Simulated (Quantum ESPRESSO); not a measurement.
# CaSe (Fm-3m): potentials for phonons

Wanted: the same phonon run on CaSe (Fm-3m) at several levels.

Main program and level: Quantum ESPRESSO 7.5; DFT LDA, scalar-relativistic, plane waves, GBRV ultrasoft pseudopotentials.

The database entry behind the starting cell differs from later determinations by our own check (0.1 to 0.3 % short, probably kX units), so it need not match the best structure at ambient conditions.

**1. Set-up**

It takes space group Fm-3m (No. 225, cubic). The conventional cell has a = 5.912 Å, b = 5.912 Å, c = 5.912 Å, α = 90.00°, β = 90.00°, γ = 90.00°. Nearest to Ca lie 6 Se at 2.96 Å. Nearest to Se lie 6 Ca at 2.96 Å. Farther neighbours and most contacts between anions are not listed.

**2. A probe with smearing**

Before anything dear is run, a loose run with smearing shows whether this is a metal and how far the cell is from rest.

Contents of probe.in:

```
&control
   calculation = 'scf'
   prefix = 'x'
   outdir = './tmp'
   pseudo_dir = './pseudo'
   tprnfor = .true.
   tstress = .true.
   verbosity = 'high'
/
&system
   ibrav = 0
   nat = 2
   ntyp = 2
   ecutwfc = 40.0
   ecutrho = 240.0
   occupations = 'smearing'
   smearing = 'gaussian'
   degauss = 0.01
/
&electrons
   conv_thr = 1.0d-07
   mixing_beta = 0.7
   electron_maxstep = 100
/
ATOMIC_SPECIES
 Ca     40.0780  Ca.upf
 Se     78.9710  Se.upf
CELL_PARAMETERS angstrom
     0.000000000    2.956000000    2.956000000
     2.956000000    0.000000000    2.956000000
     2.956000000    2.956000000    0.000000000
ATOMIC_POSITIONS crystal
 Ca     0.000000000   0.000000000   0.000000000
 Se     0.500000000   0.500000000   0.500000000
K_POINTS automatic
 6 6 6 0 0 0
```

Launch:

```sh
> OMP_NUM_THREADS=1 mpirun -n 4 pw.x -nk 4 -in probe.in > probe.out
```

The log of the run:

```text
[banners, grids, parts of the stress and lines that vanish by symmetry left out]
Program PWSCF v.7.5
     Message from routine setup:
     using ibrav=0 with symmetry is DISCOURAGED, use correct ibrav instead
[...]
kinetic-energy cutoff     =      40.0000  Ry
     charge density cutoff     =     240.0000  Ry
     scf convergence threshold =      1.0E-07
[...]
Exchange-correlation= SLA  PZ   NOGX NOGC
                           (   1   1   0   0   0   0   0)
[...]
48 Sym. Ops., with inversion, found
[...]
(     0          1          0      )
                  (     0          0          1      )
[...]
( -0.0000000  1.0000000  0.0000000 )
                  ( -0.0000000  0.0000000  1.0000000 )
[...]
(     1          0         -1      )
                  (     0          0         -1      )
[...]
(  0.0000000 -1.0000000 -0.0000000 )
[...]
(    -1          1          0      )
                  (     0          1         -1      )
[...]
( -1.0000000  0.0000000 -0.0000000 )
                  ( -0.0000000  1.0000000 -0.0000000 )
[...]
number of k points=    16  Gaussian smearing, width (Ry)=  0.0100
[...]
End of self-consistent calculation
[...]
the Fermi energy is     7.0712 ev
!    total energy              =    -118.40402745 Ry
[...]
convergence has been achieved in   6 iterations
[...]
atom    1 type  1   force =    -0.00000000   -0.00000000    0.00000000
     atom    2 type  2   force =    -0.00000000    0.00000000    0.00000000
[...]
Total force =     0.000000     Total SCF correction =     0.000000
[...]
total   stress  (Ry/bohr**3)                   (kbar)     P=      -31.21
[...]
XML data file, charge density, pseudopotentials, collected wavefunctions

   JOB DONE.
```

It took 2.6 s on 4 MPI ranks of Arm Neoverse V1, shared host; 10 s of CPU time.

Read from the output:

```yaml
volume_per_atom: 25.83 Å³
pressure: -3.121 GPa
gap_on_the_k_mesh: 1.866 eV
```

A gap of 1.9 eV opens on this mesh, so the crystal is taken as an insulator; the start stands at -3.1 GPa.

**3. Relaxation**

Frequencies change by per cents with a per cent of volume, so the structure is first brought to rest at this level of theory.

Contents of relax.in:

```
&control
   calculation = 'vc-relax'
   prefix = 'x'
   outdir = './tmp'
   pseudo_dir = './pseudo'
   tprnfor = .true.
   tstress = .true.
   forc_conv_thr = 2.0d-05
   etot_conv_thr = 1.0d-07
   nstep = 40
/
&system
   ibrav = 0
   nat = 2
   ntyp = 2
   ecutwfc = 40.0
   ecutrho = 240.0
   occupations = 'fixed'
   nbnd = 10
/
&electrons
   conv_thr = 1.0d-11
   mixing_beta = 0.7
   electron_maxstep = 100
/
&ions
/
&cell
   press_conv_thr = 0.2
/
ATOMIC_SPECIES
 Ca     40.0780  Ca.upf
 Se     78.9710  Se.upf
CELL_PARAMETERS angstrom
     0.000000000    2.956000000    2.956000000
     2.956000000    0.000000000    2.956000000
     2.956000000    2.956000000    0.000000000
ATOMIC_POSITIONS crystal
 Ca     0.000000000   0.000000000   0.000000000
 Se     0.500000000   0.500000000   0.500000000
K_POINTS automatic
 8 8 8 0 0 0
```

Launch:

```sh
> OMP_NUM_THREADS=1 mpirun -n 4 pw.x -nk 4 -in relax.in > relax.out
```

The log of the run:

```text
[banners, grids, parts of the stress and lines that vanish by symmetry left out]
[banner, memory and clock lines left out]
Program PWSCF v.7.5

[...]
kinetic-energy cutoff     =      40.0000  Ry
     charge density cutoff     =     240.0000  Ry
     scf convergence threshold =      1.0E-11
[...]
energy convergence thresh.=      1.0E-07
     force convergence thresh. =      2.0E-05
     press convergence thresh. =      2.0E-01
     Exchange-correlation= SLA  PZ   NOGX NOGC
                           (   1   1   0   0   0   0   0)
[...]
48 Sym. Ops., with inversion, found
[...]
number of k points=    29
[...]
End of self-consistent calculation
[...]
highest occupied, lowest unoccupied level (ev):     5.7686    7.6368
!    total energy              =    -118.40410361 Ry
[...]
convergence has been achieved in  11 iterations
[...]
atom    1 type  1   force =     0.00000000    0.00000000   -0.00000000
     atom    2 type  2   force =    -0.00000000    0.00000000   -0.00000000
     Total force =     0.000000     Total SCF correction =     0.000000
[...]
total   stress  (Ry/bohr**3)                   (kbar)     P=      -31.32
[...]
number of bfgs steps    =   0
[...]
CELL_PARAMETERS (angstrom)
[...]
ATOMIC_POSITIONS (crystal)
Ca              -0.0000000000       -0.0000000000        0.0000000000
Se               0.5000000000        0.5000000000        0.5000000000
[...]
New effective cutoffs (rho, wfc):  241.69   40.42
[...]
End of self-consistent calculation
[...]
highest occupied, lowest unoccupied level (ev):     5.9383    7.7670
!    total energy              =    -118.40513799 Ry
[...]
convergence has been achieved in   8 iterations
[...]
atom    1 type  1   force =     0.00000000   -0.00000000   -0.00000000
     atom    2 type  2   force =     0.00000000    0.00000000   -0.00000000
     Total force =     0.000000     Total SCF correction =     0.000000
[...]
total   stress  (Ry/bohr**3)                   (kbar)     P=      -24.01
[...]
number of bfgs steps    =   1
[...]
CELL_PARAMETERS (angstrom)
[...]
ATOMIC_POSITIONS (crystal)
Ca              -0.0000000000       -0.0000000000        0.0000000000
Se               0.5000000000        0.5000000000        0.5000000000
[...]
New effective cutoffs (rho, wfc):  245.61   41.07
[...]
End of self-consistent calculation
[...]
highest occupied, lowest unoccupied level (ev):     6.2005    7.9662
!    total energy              =    -118.40614257 Ry
[...]
convergence has been achieved in  10 iterations
[...]
atom    1 type  1   force =    -0.00000000   -0.00000000    0.00000000
     atom    2 type  2   force =     0.00000000    0.00000000   -0.00000000
     Total force =     0.000000     Total SCF correction =     0.000000
[...]
total   stress  (Ry/bohr**3)                   (kbar)     P=      -11.95
[...]
number of bfgs steps    =   2
[...]
CELL_PARAMETERS (angstrom)
[...]
ATOMIC_POSITIONS (crystal)
[...]
New effective cutoffs (rho, wfc):  249.48   41.72
[...]
End of self-consistent calculation
[...]
highest occupied, lowest unoccupied level (ev):     6.4612    8.1620
!    total energy              =    -118.40642561 Ry
[...]
convergence has been achieved in  10 iterations
[...]
atom    1 type  1   force =     0.00000000    0.00000000    0.00000000
     atom    2 type  2   force =     0.00000000   -0.00000000   -0.00000000
     Total force =     0.000000     Total SCF correction =     0.000000
[...]
total   stress  (Ry/bohr**3)                   (kbar)     P=        0.96
[...]
number of bfgs steps    =   3
[...]
CELL_PARAMETERS (angstrom)
[...]
ATOMIC_POSITIONS (crystal)
[...]
New effective cutoffs (rho, wfc):  249.19   41.67
[...]
End of self-consistent calculation
[...]
highest occupied, lowest unoccupied level (ev):     6.4417    8.1475
!    total energy              =    -118.40642928 Ry
[...]
convergence has been achieved in   9 iterations
[...]
atom    1 type  1   force =    -0.00000000    0.00000000   -0.00000000
     atom    2 type  2   force =     0.00000000   -0.00000000    0.00000000
     Total force =     0.000000     Total SCF correction =     0.000000
[...]
total   stress  (Ry/bohr**3)                   (kbar)     P=       -0.03
[...]
number of bfgs steps    =   4
[...]
small trust_radius: resetting bfgs history
[...]
CELL_PARAMETERS (angstrom)
[...]
ATOMIC_POSITIONS (crystal)
[...]
New effective cutoffs (rho, wfc):  249.19   41.67
[...]
End of self-consistent calculation
[...]
highest occupied, lowest unoccupied level (ev):     6.4419    8.1476
!    total energy              =    -118.40642928 Ry
[...]
convergence has been achieved in   3 iterations
[...]
atom    1 type  1   force =     0.00000000    0.00000000    0.00000000
     atom    2 type  2   force =     0.00000000    0.00000000   -0.00000000
     Total force =     0.000000     Total SCF correction =     0.000000
[...]
total   stress  (Ry/bohr**3)                   (kbar)     P=       -0.02
[...]
bfgs converged in   6 scf cycles and   5 bfgs steps
[...]
End of BFGS Geometry Optimization
     Final enthalpy           =    -118.4064292778 Ry
     File ./tmp/x.bfgs deleted, as requested
[...]
CELL_PARAMETERS (angstrom)
[...]
ATOMIC_POSITIONS (crystal)
Ca              -0.0000000000       -0.0000000000        0.0000000000
Se               0.5000000000        0.5000000000        0.5000000000
[...]
Final scf calculation at the relaxed structure.
[...]
kinetic-energy cutoff     =      40.0000  Ry
     charge density cutoff     =     240.0000  Ry
     scf convergence threshold =      1.0E-13
[...]
press convergence thresh. =      2.0E-01
     Exchange-correlation= SLA  PZ   NOGX NOGC
                           (   1   1   0   0   0   0   0)
[...]
48 Sym. Ops., with inversion, found
[...]
number of k points=    29
[...]
c_bands:  1 eigenvalues not converged
[...]
End of self-consistent calculation
[...]
highest occupied, lowest unoccupied level (ev):     6.4419    8.1476
!    total energy              =    -118.40639140 Ry
[...]
convergence has been achieved in  12 iterations
[...]
atom    1 type  1   force =     0.00000000   -0.00000000   -0.00000000
     atom    2 type  2   force =    -0.00000000    0.00000000    0.00000000
     Total force =     0.000000     Total SCF correction =     0.000000
[...]
total   stress  (Ry/bohr**3)                   (kbar)     P=       -0.05
[...]
XML data file, charge density, pseudopotentials, collected wavefunctions
```

Run time: 20 s. Hardware: 4 MPI ranks; 78 s of CPU time.

Relaxation path:

| step | energy less that of the first step (eV) | largest force (eV/Å) | pressure (GPa) | volume (Å³) |
| --- | --- | --- | --- | --- |
| 1 | 0.0000 | 0.0000 | -3.13 | 51.66 |
| 2 | -0.0141 | 0.0000 | -2.40 | 50.84 |
| 3 | -0.0277 | 0.0000 | -1.19 | 49.62 |
| 4 | -0.0316 | 0.0000 | 0.10 | 48.48 |
| 5 | -0.0316 | 0.0000 | 0.00 | 48.56 |
| 6 | -0.0316 | 0.0000 | 0.00 | 48.56 |
| 7 | -0.0311 | 0.0000 | -0.01 | 48.56 |

| conventional cell, symmetrised | before | after | change |
| --- | --- | --- | --- |
| a (Å) | 5.912 | 5.791 | -2.0 % |
| b (Å) | 5.912 | 5.791 | -2.0 % |
| c (Å) | 5.912 | 5.791 | -2.0 % |
| volume (Å³/atom) | 25.83 | 24.28 | -6.0 % |

The relaxed structure:

```
CELL_PARAMETERS angstrom
0.00000 2.89565 2.89565
2.89565 0.00000 2.89565
2.89565 2.89565 0.00000
ATOMIC_POSITIONS crystal
Ca 0.00000 0.00000 0.00000
Se 0.50000 0.50000 0.50000
```

The last row of the table of steps is pw.x's closing run on a basis chosen anew for the final cell, so its energy can jump.

This step gave:

| Item | Value |
| --- | --- |
| volume per atom | 24.28 Å³ |
| pressure | -0.005 GPa |
| gap on the k-mesh | 1.706 eV |

The volume changes by -6.0 % from the cell with which this run began.

**4. Ground state**

The response is built on this ground state, so it is converged far tighter than an energy would need. With a gap, occupations are fixed, which also allows the response to an electric field.

Contents of scf.in:

```
&control
   calculation = 'scf'
   prefix = 'x'
   outdir = './tmp'
   pseudo_dir = './pseudo'
   tprnfor = .true.
   tstress = .true.
/
&system
   ibrav = 0
   nat = 2
   ntyp = 2
   ecutwfc = 40.0
   ecutrho = 240.0
   occupations = 'fixed'
   nbnd = 10
/
&electrons
   conv_thr = 1.0d-12
   mixing_beta = 0.7
   electron_maxstep = 100
/
ATOMIC_SPECIES
 Ca     40.0780  Ca.upf
 Se     78.9710  Se.upf
CELL_PARAMETERS angstrom
     0.000000000    2.895646382    2.895646382
     2.895646382    0.000000000    2.895646382
     2.895646382    2.895646382    0.000000000
ATOMIC_POSITIONS crystal
 Ca     0.000000000   0.000000000   0.000000000
 Se     0.500000000   0.500000000   0.500000000
K_POINTS automatic
 8 8 8 0 0 0
```

Launch:

```sh
> OMP_NUM_THREADS=1 mpirun -n 4 pw.x -nk 4 -in scf.in > scf.out
```

The log of the run:

```text
[banners, grids, parts of the stress and lines that vanish by symmetry left out]
[banner, memory and clock lines left out]
Program PWSCF v.7.5

[...]
kinetic-energy cutoff     =      40.0000  Ry
     charge density cutoff     =     240.0000  Ry
     scf convergence threshold =      1.0E-12
[...]
Exchange-correlation= SLA  PZ   NOGX NOGC
                           (   1   1   0   0   0   0   0)
[...]
48 Sym. Ops., with inversion, found
[...]
number of k points=    29
[...]
End of self-consistent calculation
[...]
highest occupied, lowest unoccupied level (ev):     6.4419    8.1476
!    total energy              =    -118.40639140 Ry
[...]
convergence has been achieved in  12 iterations
[...]
atom    1 type  1   force =     0.00000000   -0.00000000   -0.00000000
     atom    2 type  2   force =     0.00000000   -0.00000000    0.00000000
     Total force =     0.000000     Total SCF correction =     0.000000
[...]
total   stress  (Ry/bohr**3)                   (kbar)     P=       -0.05
[...]
XML data file, charge density, pseudopotentials, collected wavefunctions
```

It took 4.5 s on 4 MPI ranks.

The cell stands at -0.005 GPa, close enough for phonons.

(Continued in part 2 of 3.)

[Host names and launcher messages were left out of these logs when they were recorded.]

[Logs are printed without paths, hosts, clocks, repeated set-up lines and the standing remarks that a program may print on its own settings, such as how far it seeks lower states.]

[Hosts, paths, dates, database ids (printed as entryN), source tags and the programs' standing remarks are cut or masked in the printed files.]
